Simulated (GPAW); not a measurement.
# Angle-resolved view of bilayer GaS, part 3 of 4

Aim: the bands that angle-resolved photoemission would see on bilayer GaS, and the vacuum level.

GPAW 26.7.0; DFT, PBEsol, PAW datasets of GPAW, plane waves, scalar-relativistic.

So far, gap on the k-mesh (eV): step 2 (the crystal that the slab is cut from) 1.45.

## (4) Layer-resolved bands, DOS and potential

This is the main run. States are solved along the surface zone's path and weighed by where they lie along the normal, since photoemission sees the top layers.

run.py

```python
import json
import numpy as np
from ase import Atoms
from ase.parallel import paropen
from gpaw import GPAW, PW, FermiDirac, Mixer, MixerDif, setup_paths

setup_paths.insert(0, '.')
atoms = Atoms(['S', 'Ga', 'Ga', 'S', 'S', 'Ga', 'Ga', 'S'],
              cell=[[3.585, 0.0, 0.0], [-1.7925, 3.104701, 0.0], [0.0, 0.0, 27.4]],
              scaled_positions=[[0.333334, 0.666666, 0.72624], [0.666666, 0.333334, 0.686135], [0.666666, 0.333334, 0.597035], [0.333334, 0.666666, 0.556983], [0.666666, 0.333334, 0.443017], [0.333334, 0.666666, 0.402965], [0.333334, 0.666666, 0.313865], [0.666666, 0.333334, 0.27376]],
              pbc=(True, True, True))
params = dict(mode=PW(420),
              xc='PBEsol',
              kpts={'size': (12, 12, 1), 'gamma': True},
              occupations=FermiDirac(0.02),
              nbands=-11,
              maxiter=200,
              txt='gs.txt',
              mixer=Mixer(0.05, 8, 80))
atoms.calc = calc = GPAW(**params)
atoms.get_potential_energy()
ef = calc.get_fermi_level()
nk, ns = len(calc.get_ibz_k_points()), calc.get_number_of_spins()
out = dict(free=atoms.get_potential_energy(force_consistent=True), ef=ef, nel=calc.get_number_of_electrons(), cell=atoms.cell[:], frac=atoms.get_scaled_positions(wrap=False),
           eig=[[calc.get_eigenvalues(k, s) for k in range(nk)] for s in range(ns)], forces=atoms.get_forces(apply_constraint=False))
out['v'] = calc.get_electrostatic_potential().mean(axis=(0, 1))
out['site_potential'] = calc.get_atomic_electrostatic_potentials()
dos = calc.dos(shift_fermi_level=False)
e = ef + np.arange(-30, 12, 0.05)
out['e'], out['dos'] = e - ef, dos.raw_dos(e, width=0.12)
kpts = [[0.333333, 0.333333, 0.0], [0.316667, 0.316667, 0.0], [0.3, 0.3, 0.0], [0.283333, 0.283333, 0.0], ..., [0.35, 0.3, 0.0]]  # list cut here
bands = calc.fixed_density(kpts=kpts, symmetry='off', txt='bands.txt', convergence={'bands': -2})
out['band_e'] = [[bands.get_eigenvalues(k, s) for k in range(len(kpts))] for s in range(ns)]
bands.write('bands.gpw', mode='all')
with paropen('out.json', 'w') as f:
    json.dump(out, f, default=lambda a: a.tolist())
```

Run with:

```
$ gpaw-setup -f PBEsol S > setup.log
$ gpaw-setup -f PBEsol Ga > setup.log
$ OMP_NUM_THREADS=1 mpirun -n 4 gpaw python run.py > run.log
```

Numbers of over 12 decimals in the logs are rounded to 6 here.

What it wrote:

```text
__  _  _
 | _ |_)|_||  |
 |__||  | ||/\| - 26.7.0

units:  Angstrom and eV
cores:  4
OpenMP: True

Versions:

Paths:

Git-hashes:

OMP_NUM_THREADS: 1

Environment variables:
  GPAW_CPUPY:          False
  GPAW_DEBUG:          False
  GPAW_MPI_BACKEND:    cgpaw
  GPAW_MPI_OPTIONS:    None
  GPAW_NO_C_EXTENSION: False
  GPAW_NO_GPU_MPI:     False
  GPAW_TRACE:          False
  GPAW_USE_GPUS:       False

Input parameters:
  mode=PW(ecut=420.0),
  kpts=MonkhorstPack(size=(12, 12, 1), gamma=True),
  maxiter=200,
  mixer=Pulay(name='pulay', nmaxold=8, beta=0.05, weight=80, sigma=0.015, g_ss=None),
  nbands=-11,
  occupations=Occupations(name='fermi-dirac', width=0.02, fixmagmom=False),
  xc=XC(name='PBEsol')

Diagonalizing LCAO Hamiltonian
Converting LCAO to pw mode

        S

           Ga

        S  Ga

        Ga S

        Ga

           S

Atoms  # Å, Bohr magnetons
|   | symbol |        x |        y |         z |    initial magnetic moments |
|---|--------|----------|----------|-----------|-----------------------------|
| 0 |      S | 0.000004 | 2.069799 | 19.898976 | ( 0.0000,  0.0000,  0.0000) |
| 1 |     Ga | 1.792496 | 1.034902 | 18.800099 | ( 0.0000,  0.0000,  0.0000) |
| 2 |     Ga | 1.792496 | 1.034902 | 16.358759 | ( 0.0000,  0.0000,  0.0000) |
| 3 |      S | 0.000004 | 2.069799 | 15.261334 | ( 0.0000,  0.0000,  0.0000) |
| 4 |      S | 1.792496 | 1.034902 | 12.138666 | ( 0.0000,  0.0000,  0.0000) |
| 5 |     Ga | 0.000004 | 2.069799 | 11.041241 | ( 0.0000,  0.0000,  0.0000) |
| 6 |     Ga | 0.000004 | 2.069799 |  8.599901 | ( 0.0000,  0.0000,  0.0000) |
| 7 |      S | 1.792496 | 1.034902 |  7.501024 | ( 0.0000,  0.0000,  0.0000) |

Unit cell  # Å
| periodic |         x |        y |         z |   lengths |     angles |
|----------|-----------|----------|-----------|-----------|------------|
|      yes |  3.585000 | 0.000000 |  0.000000 |  3.585000 |  90.000000 |
|      yes | -1.792500 | 3.104701 |  0.000000 |  3.585000 |  90.000000 |
|      yes |  0.000000 | 0.000000 | 27.400000 | 27.400000 | 120.000001 |

Number of symmetries: 2
Symmetry operations  # r_c * U_cc + t_c -> r_c
|   | kind |            matrix            |
|---|------|------------------------------|
| 0 |  E   |  1, 0, 0,  0, 1, 0,  0, 0, 1 |
| 1 |  i   | -1, 0, 0,  0,-1, 0,  0, 0,-1 |

BZ-sampling:
  Number of BZ points: 144
  Number of IBZ points: 74

  Monkhorst-Pack size: [12, 12, 1]
  Monkhorst-Pack shift: [0.041667, 0.041667, 0.0]

K-points  # in reciprocal-cell coordinates
|     |                                coordinates |     weight |
|-----|--------------------------------------------|------------|
|   0 | ( -0.00000000,  -0.00000000,   0.00000000) | 0.00694444 |
|   1 | ( -0.00000000,   0.08333333,   0.00000000) | 0.01388889 |
|   2 | ( -0.00000000,   0.16666667,   0.00000000) | 0.01388889 |
|   3 | ( -0.00000000,   0.25000000,   0.00000000) | 0.01388889 |
|   4 | ( -0.00000000,   0.33333333,   0.00000000) | 0.01388889 |
|   5 | ( -0.00000000,   0.41666667,   0.00000000) | 0.01388889 |
|   6 | ( -0.00000000,   0.50000000,   0.00000000) | 0.00694444 |
|   7 | (  0.08333333,  -0.41666667,   0.00000000) | 0.01388889 |
|   8 | (  0.08333333,  -0.33333333,   0.00000000) | 0.01388889 |
|   9 | (  0.08333333,  -0.25000000,   0.00000000) | 0.01388889 |
| ... |                                            |            |
|  73 | (  0.50000000,   0.50000000,   0.00000000) | 0.00694444 |

Plane wave coefficients: 6024
Cutoff: 420.0 eV

Spin-components: 1 (collinear spins)
Bands:           29
Projectors:      40
Spin-degeneracy: 2
Datatype:        complex128

  Storage: CPU
  Wave functions: 201_105_952 bytes (50_276_488 per core)
  Projectors: 187_236_576 bytes (46_809_144 per core)

Parallelization:
  kpt:    4
  domain: 1
  band:   1

Density:
  Valence electrons: 36.0
  Components: 1
  Grid points: [ 18  18 135]
  Charge: 0.0  # |e|

Potential:
  Grid points: [ 18  18 135]

species:
  S:
    name:    Sulfur
    Z:       16.0
    valence: 6
    core:    10
    charge:  0.0  # [|e|]
    compensation charges:
      type: gauss
      rc: 0.24  # [Å]
      lmax: 2
    cutoffs:
      filter: 1.77  # [Å]
      core: 1.66  # [Å]
    projectors
    | kind |    occ | energy [eV] | rcut [Å] |
    |------|--------|-------------|----------|
    |   3s |  2.000 |     -17.192 |    0.974 |
    |   3p |  4.000 |      -6.978 |    0.979 |
    |    s |        |      10.020 |    0.974 |
    |    p |        |      20.234 |    0.979 |
    |    d |        |       0.000 |    0.900 |

    Using partial waves for S as LCAO basis

  Ga:
    name:    Gallium
    Z:       31.0
    valence: 3
    core:    28
    charge:  0.0  # [|e|]
    compensation charges:
      type: gauss
      rc: 0.37  # [Å]
      lmax: 2
    cutoffs:
      filter: 2.06  # [Å]
      core: 4.17  # [Å]
    projectors
    | kind |    occ | energy [eV] | rcut [Å] |
    |------|--------|-------------|----------|
    |   4s |  2.000 |      -8.959 |    1.164 |
    |   4p |  1.000 |      -2.572 |    1.164 |
    |    s |        |      18.252 |    1.164 |
    |    p |        |      24.640 |    1.164 |
    |    d |        |       0.000 |    1.164 |

    Using partial waves for Ga as LCAO basis

Reference energy: -254738.538894  # eV

eigensolver:
  PPCG
  Converge bands: occupied
  niter=2

density mixing:
  Pulay-Mixer
  Linear mixing parameters: 0.05
  Old densities: 8
  Fourier metric: weight=80, sigma=0.015

occupation numbers:
  Fermi-Dirac:
    width: 0.0200  # eV

poisson solver:
  ecut: 3360.0  # eV

xc functional:
  name: PBEsol with 2 nearest neighbor stencil

Initialization done in: 4.059 s

convergence criteria:
- Maximum [total energy] change in last 3 cyles: 0.0005 eV / valence electron
- Maximum integral of absolute [dens]ity change: 0.0001 electrons / valence electron
- Maximum integral of absolute [eigenst]ate change: 4e-08 eV^2 / valence electron
maximum number of iterations: 200

SCF iterations
|iter     |     time |      energy | eigst |  dens |
|---------|----------|-------------|-------|-------|
|iter:   1|       0s |  -36.569195 | -0.21 |       |
|iter:   2|       6s |  -36.468132 | -1.71 | -0.93 |
|iter:   3|      12s |  -36.035647 | -2.06 | -0.98 |
|iter:   4|      18s |  -35.978955 | -2.70 | -1.20 |
|iter:   5|      25s |  -35.932400 | -2.27 | -1.33 |
|iter:   6|      31s |  -35.949093 | -2.77 | -1.65 |
|iter:   7|      37s |  -35.921307 | -2.91 | -1.84 |
|iter:   8|      43s |  -35.921463 | -4.44 | -2.50 |
|iter:   9|      49s |  -35.921009c| -5.07 | -2.56 |
|iter:  10|      55s |  -35.921052c| -4.76 | -2.74 |
|iter:  11|      62s |  -35.920969c| -5.53 | -3.06 |
|iter:  12|      68s |  -35.920970c| -6.82 | -3.56 |
|iter:  13|      74s |  -35.920969c| -7.08 | -3.80 |
|iter:  14|      80s |  -35.920970c| -7.52c| -3.98 |
|iter:  15|      86s |  -35.920970c| -7.65c| -4.25c|

Converged in 15 steps
SCF loop duration: 92.247 s (6.150 s/step)
Energy contributions relative to reference atoms: (reference = -254738.538894)

Energy contributions:
  Kinetic:          75.907719
  Coulomb:         -68.831670
  Zero:              0.246642
  External:          0.000000
  Xc:              -43.243662
  Entropy:          -0.000000
  Spinorbit:         0.000000
  ----------------------------
  Free energy:     -35.920970
  Extrapolated:    -35.920970

dipole moment: (-0.000052, -0.000090, -0.000796)  # |e|*Ang

Fermi level: 0.532
Eigenvalues  # (at kpt = [-0.000, -0.000, 0.000])
| band index |      eig [eV] | occ [0-2] |
|------------|---------------|-----------|
|          0 |       -14.127 |     2.000 |
|        ... |               |           |
|         10 |        -1.453 |     2.000 |
|         11 |        -1.453 |     2.000 |
|         12 |        -1.394 |     2.000 |
|         13 |        -1.394 |     2.000 |
|         14 |        -1.352 |     2.000 |
|         15 |        -1.352 |     2.000 |
|         16 |        -1.110 |     2.000 |
|         17 |        -0.385 |     2.000 |
|         18 |         1.825 |     0.000 |
|         19 |         2.201 |     0.000 |
|         20 |         2.897 |     0.000 |
|         21 |         3.000 |     0.000 |
|         22 |         4.685 |     0.000 |
|         23 |         4.685 |     0.000 |
|         24 |         4.742 |     0.000 |
|         25 |         4.742 |     0.000 |
|        ... |               |           |
|         28 |         5.972 |     0.000 |

Gap: 2.001 eV
Transition (v -> c):
  (s=0, k=1, n=17, [-0.00, 0.08, 0.00]) -> (s=0, k=6, n=18, [-0.00, 0.50, 0.00])
Direct/indirect transitions are different
Direct gap: 2.210 eV
Transition at: (s=0, k=0, n=17, [-0.00, -0.00, 0.00])

Forces  # eV/Ang
|        x |        y |        z |
|----------|----------|----------|
| -0.00004 |  0.00002 |  0.03341 |  # S    0
|  0.00005 | -0.00003 |  0.00591 |  # Ga   1
|  0.00005 | -0.00003 |  0.01667 |  # Ga   2
| -0.00004 |  0.00002 | -0.00594 |  # S    3
|  0.00004 | -0.00002 |  0.00594 |  # S    4
| -0.00005 |  0.00003 | -0.01667 |  # Ga   5
| -0.00005 |  0.00003 | -0.00591 |  # Ga   6
|  0.00004 | -0.00002 | -0.03341 |  # S    7

Force computation time: 0.803  # s

timing:  # [seconds]
  Total:  261.468  # ━━━━━━━━━━━━━━━━━━━━━━━━━━━━━━━━━━━━━━━━━━━━━━━━━━━━━━━━
  Init:     3.448  # ╸
  SCF:     92.247  # ━━━━━━━━━━━━━━━━━━━━
  Forces:   0.803  #

Max RSS: 398.832  # MiB
```

Run time: 4.4 min. Hardware: 4 MPI ranks of Intel Xeon Platinum 8259CL at 2.50GHz (Skylake/Cascade Lake), shared host.

This step gave:

- free energy: -35.92 eV
- Fermi energy: 0.5316 eV
- gap on the k-mesh: 2.001 eV
- ionisation potential, upper face: 5.989 eV
- ionisation potential, lower face: 5.989 eV

A(k,E), total over k along the path and E. Zero: valence-band maximum.

Ten even steps from '_' (0.1 eV⁻¹) to '@' (10.3 eV⁻¹), each cell a mean:
```
::......__....::....::======--::------==--..____..----....::
::::::..........::::::______....______..::========--::::::::
........::::::::--::::______::::..__________......______....
..::::::::------::::..::::::..::==--::..____________..::::..
__....::..__________::......::..__..::--::::....::::::....__
::....________________......__________..::--------::......::
____________________________________________________________
____________________________________________________________
____________________________________________________________
______________......................________________________
________..::::........::::::........::::____________________
____..::..________::==%%@@%%++--..____..::::..______________
----::..______::====++--..::++======--::....::--------------
::::::::..::==++--==::______..==::::--++++******++--::::::::
::::....::++==::--..__________..--::....::::::::--==--::::::
____..==++--::::..................::..____....::::::--..____
..::----::......::..............::..::::::....____..::--::..
----::______..::__________________....________________..----
__________....______________________....____________________
______..::..__________________________..::__________________
::::::..__..::::::..............::::::....::::......::::::::
....::::::..________............______..::..................
```
Columns: k along the path (Å⁻¹) from 0 to 2.76; rows upwards: E (eV) from -6.81 to 5.23.

A(k,E), top over k along the path and E. Zero: valence-band maximum.

Values in eV⁻¹, 12 rows by 16 columns, each cell a mean:
```
0.62 0.46 0.41 0.52 0.56 0.68 0.79 0.77 0.60 0.57 0.81 0.75 0.62 0.87 0.67 0.62
0.46 0.52 0.66 0.78 0.82 0.56 0.35 0.45 0.60 0.35 0.14 0.22 0.35 0.22 0.34 0.45
0.36 0.47 0.39 0.18 0.15 0.40 0.47 0.45 0.35 0.59 0.72 0.61 0.55 0.71 0.58 0.36
0.18 0.07 0.04 0.03 0.03 0.06 0.17 0.10 0.04 0.05 0.16 0.31 0.39 0.18 0.09 0.18
0.03 0.03 0.03 0.04 0.06 0.08 0.09 0.09 0.07 0.05 0.04 0.04 0.04 0.03 0.03 0.03
0.04 0.06 0.24 0.41 0.43 0.47 0.57 0.51 0.45 0.43 0.30 0.08 0.05 0.05 0.04 0.04
0.50 0.52 0.31 0.17 0.64 1.30 1.65 1.56 0.94 0.63 0.40 0.52 0.51 0.50 0.51 0.50
0.79 0.55 0.63 1.10 0.96 0.54 0.11 0.25 0.82 0.69 1.08 1.24 1.29 1.06 0.72 0.81
0.22 0.77 1.09 0.63 0.49 0.32 0.29 0.30 0.39 0.60 0.41 0.42 0.49 0.70 0.70 0.22
0.79 0.48 0.17 0.40 0.33 0.20 0.20 0.20 0.24 0.45 0.29 0.15 0.07 0.09 0.42 0.79
0.18 0.26 0.44 0.21 0.08 0.06 0.05 0.05 0.07 0.12 0.40 0.19 0.06 0.07 0.11 0.18
0.58 0.56 0.44 0.40 0.39 0.40 0.40 0.40 0.40 0.40 0.43 0.53 0.47 0.49 0.54 0.57
```
Columns: k along the path (Å⁻¹) from 0 to 2.76; rows upwards: E (eV) from -6.81 to 5.23.

A(k,E), middle over k along the path and E. Zero: valence-band maximum.

Ten even steps from '0' (0.03 eV⁻¹) to '9' (4.35 eV⁻¹), each cell a mean:
```
110000011012221122222100022011
110000011110001100001222321111
000111111220001100000000000000
111111111112221122100000001111
000100000011111101121110111000
000000000001110000011222210000
000000000000000000000000000000
000000000000000000000000000000
000000000000000000000000000000
000000001111111110000000000000
000001111111211111110000000000
000110000248985310001100000000
221100014453135444311111111222
111111443320001322345555421111
111014312100000121111122342111
001342121000000012100011122100
123321112111111121211100012221
321000110000000001100000000123
000001100000000000110000000000
000110000000000000011000000000
222100110000000000100111111222
111110000000000000001111110011
```
Columns: k along the path (Å⁻¹) from 0 to 2.76; rows upwards: E (eV) from -6.81 to 5.23.

Peaks of A(k,E) at the labelled points: for each region the eleven nearest the zero at most, each over 6 % of that point's highest, and the highest may be left out; weight and spread sum the levels within three half widths or 0.3 eV, so near peaks share levels. Peaks of the spectral function, the first 40 of 87 rows:

| point | weight on | E (eV) | A (1/eV) | weight near the peak | rms spread of levels (eV) |
| --- | --- | --- | --- | --- | --- |
| K | total | -4.49 | 4.493 | 4 | 0.205 |
| K | total | -4.13 | 4.434 | 4 | 0.205 |
| K | total | -2.57 | 4.668 | 2 | 0 |
| K | total | -1.95 | 5.12 | 4 | 0.19 |
| K | total | -1.59 | 4.973 | 4 | 0.19 |
| K | total | 2.19 | 2.753 | 2 | 0.133 |
| K | total | 2.43 | 2.779 | 2 | 0.133 |
| K | total | 3.59 | 4.43 | 2 | 0 |
| K | total | 4.63 | 4.596 | 2 | 0 |
| K | total | 5.07 | 2.717 | 3 | 0.213 |
| K | top | -4.47 | 1.107 | 1 | 0.19 |
| K | top | -4.15 | 1.202 | 1 | 0.19 |
| K | top | -2.57 | 1.014 | 0.422 | 0 |
| K | top | -1.95 | 1.513 | 1.084 | 0.188 |
| K | top | -1.59 | 1.2 | 1.084 | 0.188 |
| K | top | 2.21 | 0.645 | 0.495 | 0.133 |
| K | top | 2.43 | 0.727 | 0.495 | 0.133 |
| K | top | 3.59 | 1.095 | 0.494 | 0 |
| K | top | 4.63 | 1.163 | 0.506 | 0 |
| K | top | 5.09 | 0.701 | 0.26 | 0 |
| K | middle | -4.53 | 1.669 | 1.028 | 0.162 |
| K | middle | -4.11 | 1.598 | 1.002 | 0.166 |
| K | middle | -2.57 | 1.607 | 0.704 | 0 |
| K | middle | -1.95 | 1.284 | 1.004 | 0.189 |
| K | middle | -1.59 | 1.292 | 1.004 | 0.189 |
| K | middle | 2.19 | 0.545 | 0.36 | 0.132 |
| K | middle | 2.41 | 0.467 | 0.36 | 0.132 |
| K | middle | 3.59 | 1.084 | 0.493 | 0 |
| K | middle | 4.63 | 0.87 | 0.366 | 0 |
| K | middle | 5.09 | 0.718 | 0.283 | 0 |
| Γ | total | -6.47 | 2.854 | 2 | 0.113 |
| Γ | total | -6.29 | 2.86 | 2 | 0.113 |
| Γ | total | -3.95 | 2.33 | 1 | 0 |
| Γ | total | -3.37 | 2.355 | 1 | 0 |
| Γ | total | -1.07 | 15.14 | 9 | 0.116 |
| Γ | total | -0.03 | 2.602 | 1 | 0 |
| Γ | total | 2.19 | 2.575 | 2 | 0.188 |
| Γ | total | 2.55 | 2.658 | 2 | 0.188 |
| Γ | total | 3.31 | 4.009 | 2 | 0.052 |
| Γ | total | 5.07 | 8.287 | 4 | 0.028 |

The planar mean, electrostatic potential oscillates, so the rows of the table below give means over windows of 1.73 Å about each position, cut where the curve ends. Its maxima inside the range that stand out by 2 % of the span (Å: eV): 8.1: -7.94, 9.8: 2.58, 11.6: -8.00, 13.7: 5.42, 15.8: -8.00, 17.6: 2.58, 19.3: -7.94. Its minima: 7.5: -14.8, 8.5: -10.2, 11.1: -10.2, 12.1: -14.8, 15.3: -14.8, 16.3: -10.2, 18.9: -10.2, 19.9: -14.8.

From the valence-band maximum. The planar mean, electrostatic potential by z; means over each step:

| z (Å) | planar mean, electrostatic potential (eV) |
| --- | --- |
| 0.86 | 5.99 |
| 2.59 | 5.99 |
| 4.32 | 5.98 |
| 6.05 | 4.72 |
| 7.78 | -9.50 |
| 9.51 | -1.03 |
| 11.24 | -8.55 |
| 12.97 | -0.363 |
| 14.70 | -3.36 |
| 16.43 | -6.32 |
| 18.16 | -2.73 |
| 19.89 | -7.67 |
| 21.62 | 5.45 |
| 23.35 | 5.99 |
| 25.08 | 5.99 |
| 26.81 | 5.99 |

The DOS has structure finer than the step of the table below, so its rows give means over 1 eV, whole bins alone (the curve runs from -15.0 to 4.99 eV). Peaks (eV: height): -12.2: 9.03, -6.2: 7.84, -3.8: 7.00, -2.2: 9.42, 2.7: 5.84, 3.5: 7.07, 4.8: 7.14.

DOS against E, zero at the valence-band maximum; means over each step:

| E (eV) | DOS (states/eV/cell) |
| --- | --- |
| -14 | 0.366 |
| -13 | 3.52 |
| -12 | 4.11 |
| -11 | 0 |
| -10 | 0 |
| -9 | 0 |
| -8 | 1.0e-5 |
| -7 | 2.14 |
| -6 | 3.90 |
| -5 | 1.00 |
| -4 | 3.89 |
| -3 | 5.41 |
| -2 | 7.16 |
| -1 | 3.53 |
| 0 | 0.981 |
| 1 | 0 |
| 2 | 1.22 |
| 3 | 5.15 |
| 4 | 2.68 |

Electrostatic potential energy averaged over the atom's compensation charge by atom:

| atom | electrostatic potential energy averaged over the atom's compensation charge (eV) |
| --- | --- |
| S1 | -187 |
| Ga2 | -71 |
| Ga3 | -71 |
| S4 | -187 |
| S5 | -187 |
| Ga6 | -71 |
| Ga7 | -71 |
| S8 | -187 |

States with weight above 0.08 nearest the zero at K of the zone, within the window kept, -7.1 to 5.3 eV (levels that the program groups as degenerate share a row):

| E (eV) | weight, total | weight, top | weight, middle |
| --- | --- | --- | --- |
| -4.57 | 1.00 | 0.17 | 0.48 |
| -4.47 | 1.00 | 0.30 | 0.27 |
| -4.18 | 1.00 | 0.33 | 0.27 |
| -4.07 | 1.00 | 0.20 | 0.46 |
| -2.57 | 2.00 | 0.42 | 0.70 |
| -1.96 | 2.00 | 0.62 | 0.49 |
| -1.58 | 2.00 | 0.46 | 0.52 |
| 2.17 | 1.00 | 0.22 | 0.21 |
| 2.44 | 1.00 | 0.27 | 0.15 |
| 3.58 | 2.00 | 0.49 | 0.49 |

States with weight above 0.08 nearest the zero at Γ of the zone, within the window kept, -7.1 to 5.3 eV (levels that the program groups as degenerate share a row):

| E (eV) | weight, total | weight, top | weight, middle |
| --- | --- | --- | --- |
| -1.16 | 2.00 | 0.18 | 1.42 |
| -1.10 | 2.00 | 0.64 | 0.61 |
| -1.04 | 2.00 | 0.82 | 0.33 |
| -1.00 | 2.00 | 0.36 | 1.12 |
| -0.76 | 1.00 | 0.25 | 0.29 |
| -0.03 | 1.00 | 0.27 | 0.31 |
| 2.18 | 1.00 | 0.26 | 0.32 |
| 2.56 | 1.00 | 0.24 | 0.32 |
| 3.25 | 1.00 | 0.23 | 0.41 |
| 3.35 | 1.00 | 0.26 | 0.35 |

States with weight above 0.08 nearest the zero at M of the zone, within the window kept, -7.1 to 5.3 eV (levels that the program groups as degenerate share a row):

| E (eV) | weight, total | weight, top | weight, middle |
| --- | --- | --- | --- |
| -2.40 | 1.00 | 0.31 | 0.29 |
| -2.28 | 1.00 | 0.31 | 0.27 |
| -2.25 | 1.00 | 0.37 | 0.23 |
| -2.18 | 1.00 | 0.19 | 0.52 |
| -2.04 | 1.00 | 0.17 | 0.45 |
| -1.68 | 1.00 | 0.28 | 0.18 |
| -1.42 | 1.00 | 0.25 | 0.24 |
| 2.00 | 1.00 | 0.23 | 0.24 |
| 2.20 | 1.00 | 0.14 | 0.43 |
| 2.33 | 1.00 | 0.38 | 0.12 |

The largest force component on a free atom is 0.033 eV/Å, a little over the usual target of 0.03 eV/Å.

(Continued in part 4 of 4.)

[Logs are printed without paths, hosts, clocks, repeated set-up lines and the standing remarks that a program may print on its own settings, such as how far it seeks lower states.]

[Hosts, paths, dates, database ids (printed as entryN), source tags and the programs' standing remarks are cut or masked in the printed files.]

[Maps of the electrostatic potential energy from the unnamed code leave out the sawtooth potential of an applied field or a dipole correction, so their vacuum need not be flat; work functions include it.]
